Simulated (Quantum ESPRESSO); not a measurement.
# LiCl: band edges, effective masses and transport, part 4 of 5

How do electrons and holes move in LiCl? Find the band edges, their curvature and the transport coefficients against doping.

Quantum ESPRESSO 7.5; DFT LDA, scalar-relativistic, plane waves, PseudoDojo norm-conserving pseudopotentials.

So far. Step 2 (A first look on a coarse mesh): The cell starts stretched (-3.3 GPa), and the mesh shows a gap of 5.99 eV. Step 3 (Ground state): At this level the gap is 5.99 eV on the k-mesh of the self-consistent run, which can miss the band edges.

The database entry behind the starting cell differs from later determinations by our own check (0.1 to 0.3 % short, probably kX units), so it need not match the best structure at ambient conditions.

### Step 7. Effective masses

The curvature is taken from levels at small steps around each extremum, in 13 directions and at two step lengths.

bands.in reads:

```
 &control
  verbosity = 'high'
    calculation='bands',
    prefix='x',
    outdir='./tmp',
    pseudo_dir='./pseudo',
 /
 &system
  nbnd = 13
    ibrav=0,
    nat=2,
    ntyp=2,
    ecutwfc=74.0,
    occupations='fixed',
 /
 &electrons
  diago_full_acc = .true.
  diago_thr_init = 1.0d-9
    conv_thr=1.0d-12,
    mixing_beta=0.7,
    electron_maxstep=100,
 /
ATOMIC_SPECIES
 Li      6.9400  Li.upf
 Cl     35.4500  Cl.upf
CELL_PARAMETERS angstrom
     0.000000000    2.564770000    2.564770000
     2.564770000    0.000000000    2.564770000
     2.564770000    2.564770000    0.000000000
ATOMIC_POSITIONS crystal
 Li     0.000000000   0.000000000   0.000000000
 Cl     0.500000000   0.500000000   0.500000000
K_POINTS crystal
 159
   0.000000000  0.000000000  0.000000000 1
   0.000000000  0.003265567  0.003265567 1
   0.003265567  0.000000000  0.003265567 1
   0.003265567  0.003265567  0.000000000 1
   0.002309104  0.002309104  0.004618209 1
  -0.002309104  0.002309104  0.000000000 1
   0.002309104  0.004618209  0.002309104 1
  -0.002309104  0.000000000  0.002309104 1
      [... 151 more points cut here ...]
```

The run is started by

```sh
$ OMP_NUM_THREADS=1 mpirun -n 4 pw.x -nk 4 -in bands.in > bands.out
```

The program printed:

```text
[banner, memory and clock lines left out]
Program PWSCF v.7.5

     Atomic positions and unit cell read from directory:
     ./tmp/x.save/

     Message from routine setup:
     using ibrav=0 with symmetry is DISCOURAGED, use correct ibrav instead

     G-vector sticks info

     bravais-lattice index     =            0
     lattice parameter (alat)  =       6.8543  a.u.
     unit-cell volume          =     227.7046 (a.u.)^3
     number of atoms/cell      =            2
     number of atomic types    =            2
     number of electrons       =        10.00
     number of Kohn-Sham states=           13
     kinetic-energy cutoff     =      74.0000  Ry
     charge density cutoff     =     296.0000  Ry
     Exchange-correlation= SLA  PW   NOGX NOGC
                           (   1   4   0   0   0   0   0)

     celldm(1)=   6.854287  celldm(2)=   0.000000  celldm(3)=   0.000000
     celldm(4)=   0.000000  celldm(5)=   0.000000  celldm(6)=   0.000000

     crystal axes: (cart. coord. in units of alat)
               a(1) = (   0.000000   0.707107   0.707107 )
               a(2) = (   0.707107   0.000000   0.707107 )
               a(3) = (   0.707107   0.707107   0.000000 )

     reciprocal axes: (cart. coord. in units 2 pi/alat)
               b(1) = ( -0.707107  0.707107  0.707107 )
               b(2) = (  0.707107 -0.707107  0.707107 )
               b(3) = (  0.707107  0.707107 -0.707107 )

     PseudoPot. # 1 for Li read from file:
     ./pseudo/Li.upf
     Pseudo is Norm-conserving, Zval =  3.0
     Using radial grid of 1944 points,  4 beta functions with:
                l(1) =   0
                l(2) =   0
                l(3) =   1
                l(4) =   1

     PseudoPot. # 2 for Cl read from file:
     ./pseudo/Cl.upf
     Pseudo is Norm-conserving + core correction, Zval =  7.0
     Using radial grid of 1016 points,  6 beta functions with:
                l(1) =   0
                l(2) =   0
                l(3) =   1
                l(4) =   1
                l(5) =   2
                l(6) =   2

     atomic species   valence    mass     pseudopotential
     Li                3.00     6.94000     Li( 1.00)
     Cl                7.00    35.45000     Cl( 1.00)

     48 Sym. Ops., with inversion, found

   Cartesian axes

     site n.     atom                  positions (alat units)
         1        Li     tau(   1) = (   0.0000000   0.0000000   0.0000000  )
         2        Cl     tau(   2) = (   0.7071068   0.7071068   0.7071068  )

   Crystallographic axes

     site n.     atom                  positions (cryst. coord.)
         1        Li     tau(   1) = (  0.0000000  0.0000000  0.0000000  )
         2        Cl     tau(   2) = (  0.5000000  0.5000000  0.5000000  )

     number of k points=   159
                       cart. coord. in units 2pi/alat
        k(    1) = (   0.0000000   0.0000000   0.0000000), wk =   0.0125786
        k(    2) = (   0.0046182  -0.0000000   0.0000000), wk =   0.0125786
        k(    3) = (  -0.0000000   0.0046182   0.0000000), wk =   0.0125786
        k(    4) = (  -0.0000000  -0.0000000   0.0046182), wk =   0.0125786
        k(    5) = (   0.0032656   0.0032656  -0.0000000), wk =   0.0125786
        k(    6) = (   0.0032656  -0.0032656  -0.0000000), wk =   0.0125786
        [...]

                       cryst. coord.
        k(    1) = (   0.0000000   0.0000000   0.0000000), wk =   0.0125786
        k(    2) = (  -0.0000000   0.0032656   0.0032656), wk =   0.0125786
        k(    3) = (   0.0032656  -0.0000000   0.0032656), wk =   0.0125786
        k(    4) = (   0.0032656   0.0032656  -0.0000000), wk =   0.0125786
        k(    5) = (   0.0023091   0.0023091   0.0046182), wk =   0.0125786
        k(    6) = (  -0.0023091   0.0023091  -0.0000000), wk =   0.0125786
        [...]

     Dense  grid:    19603 G-vectors     FFT dimensions: (  40,  40,  40)

     Dynamical RAM for                 wfc:       0.49 MB

     Dynamical RAM for     wfc (w. buffer):       0.49 MB

     Dynamical RAM for           str. fact:       0.60 MB

     Dynamical RAM for           local pot:       0.00 MB

     Dynamical RAM for          nlocal pot:       0.97 MB

     Dynamical RAM for                qrad:       2.76 MB

     Dynamical RAM for          rho,v,vnew:       2.36 MB

     Dynamical RAM for           G-vectors:       1.27 MB

     Dynamical RAM for          h,s,v(r/c):       0.03 MB

     Dynamical RAM for          <psi|beta>:       0.01 MB

     Dynamical RAM for                 psi:       0.97 MB

     Dynamical RAM for                hpsi:       0.97 MB

     Dynamical RAM for      wfcinit/wfcrot:       0.98 MB

     The potential is recalculated from file :
     ./tmp/x.save/charge-density

     Starting wfcs are    6 randomized atomic wfcs +    7 random wfcs

     Band Structure Calculation
     Davidson diagonalization with overlap

     Computing kpt #:     1  of    40 on this pool

     Computing kpt #:     2  of    40 on this pool

     Computing kpt #:     3  of    40 on this pool

     Computing kpt #:     4  of    40 on this pool

     Computing kpt #:     5  of    40 on this pool

     Computing kpt #:     6  of    40 on this pool

     Computing kpt #:     7  of    40 on this pool

     Computing kpt #:     8  of    40 on this pool

     Computing kpt #:     9  of    40 on this pool

     Computing kpt #:    10  of    40 on this pool

     Computing kpt #:    11  of    40 on this pool

     Computing kpt #:    12  of    40 on this pool

     Computing kpt #:    13  of    40 on this pool

     Computing kpt #:    14  of    40 on this pool

     Computing kpt #:    15  of    40 on this pool

     Computing kpt #:    16  of    40 on this pool

[...]
Computing kpt #:    33  of    40 on this pool

     Computing kpt #:    34  of    40 on this pool

     Computing kpt #:    35  of    40 on this pool

     Computing kpt #:    36  of    40 on this pool

     Computing kpt #:    37  of    40 on this pool

     Computing kpt #:    38  of    40 on this pool

     Computing kpt #:    39  of    40 on this pool

     Computing kpt #:    40  of    40 on this pool

     ethr =  1.00E-09,  avg # of iterations = 43.8

     End of band structure calculation

          k = 0.0000 0.0000 0.0000 (  2445 PWs)   bands (ev):

   -40.9780 -11.8890   1.4562   1.4562   1.4562   7.4450  13.0385  13.0385
    13.0385  15.5852  15.5852  15.5852  15.6615

          k = 0.0046-0.0000 0.0000 (  2441 PWs)   bands (ev):

   -40.9780 -11.8889   1.4558   1.4560   1.4560   7.4455  13.0375  13.0385
    13.0385  15.5243  15.5859  15.5859  15.6616

          k =-0.0000 0.0046 0.0000 (  2441 PWs)   bands (ev):

   -40.9780 -11.8889   1.4558   1.4560   1.4560   7.4455  13.0375  13.0385
    13.0385  15.5243  15.5859  15.5859  15.6616

          k =-0.0000-0.0000 0.0046 (  2441 PWs)   bands (ev):

   -40.9780 -11.8889   1.4558   1.4560   1.4560   7.4455  13.0375  13.0385
    13.0385  15.5243  15.5859  15.5859  15.6616

     [... levels at further points cut ...]
          k = 0.0267-0.1350 0.0817 (  2462 PWs)   bands (ev):

   -40.9775 -11.8043   0.9308   1.3080   1.4300   7.9875  12.1863  12.8567
    13.0782  13.4082  14.9832  16.1407  17.3943

     XML data file, pseudopotentials, collected wavefunctions
```

Run time: 23 s. Hardware: 4 MPI ranks of Intel Xeon Platinum 8259CL at 2.50GHz (Skylake/Cascade Lake), shared host; peak memory 0.09 GiB.

Numbers from this step:

```
gap                             : 5.984 eV
least direct gap at the extrema : 5.989 eV
```

Principal masses from central differences at 0.008 and 0.03 1/Å; none where several bands meet, where no mass tensor could be fitted or where the gap at the point is too small for a parabola; 0.04 and 0.08 1/Å away from Γ, extrapolated to zero step, since the plane-wave count jumps with k. Band extrema:

```
      band     point  k1      k2       k3  valleys in the zone  degeneracy  E - E_VBM (eV)  direct gap there (eV)  m1 (m_e)  m2 (m_e)  m3 (m_e)  DOS mass of one valley (m_e)  conductivity mass (m_e)  non-parabolicity (1/eV)
conduction         Γ   0       0        0                    1           1           5.984                  5.989     0.457     0.457     0.457                         0.457                    0.457                        -
conduction         L   0       0      0.5                    4           1           6.391                  6.655     0.336     0.336       1.3                         0.527                    0.446                        -
   valence  Γ-K 0.20   0  0.0766  -0.0766                   12           1               0                  6.481     0.579         2      14.7                          2.57                     1.31                        -
```

Cartesian directions of the cell. Directional masses, by row:

```
      band     point  branch from the edge  offset from the edge (eV)  m along 100 (m_e)  m along 010 (m_e)  m along 001 (m_e)  m along 110 (m_e)  m along 101 (m_e)  m along 011 (m_e)  m along 111 (m_e)
conduction         Γ                     1                          0              0.456              0.456              0.456              0.456              0.456              0.456              0.457
conduction         L                     1                          0              0.446              0.446              0.446              0.664              0.336              0.336              0.366
   valence  Γ-K 0.20                     1                          0                  2               1.11               1.11               1.43               1.43               0.58              0.759
```

Band alignment, in eV, zero at the valence-band maximum:

```
                  energy (eV)
    conduction Γ         5.98
    conduction L         6.39
valence Γ-K 0.20         0.00
```

The refined gap is 5.984 eV, 5 meV under the value on the ground-state mesh, which misses an extremum.

(Continued in part 5 of 5.)

[Launcher and loader lines and one remark on files are left out of these logs.]

[Logs are printed without paths, hosts, clocks, repeated set-up lines and the standing remarks that a program may print on its own settings, such as how far it seeks lower states.]

[Hosts, paths, dates, database ids (printed as entryN), source tags and the programs' standing remarks are cut or masked in the printed files.]
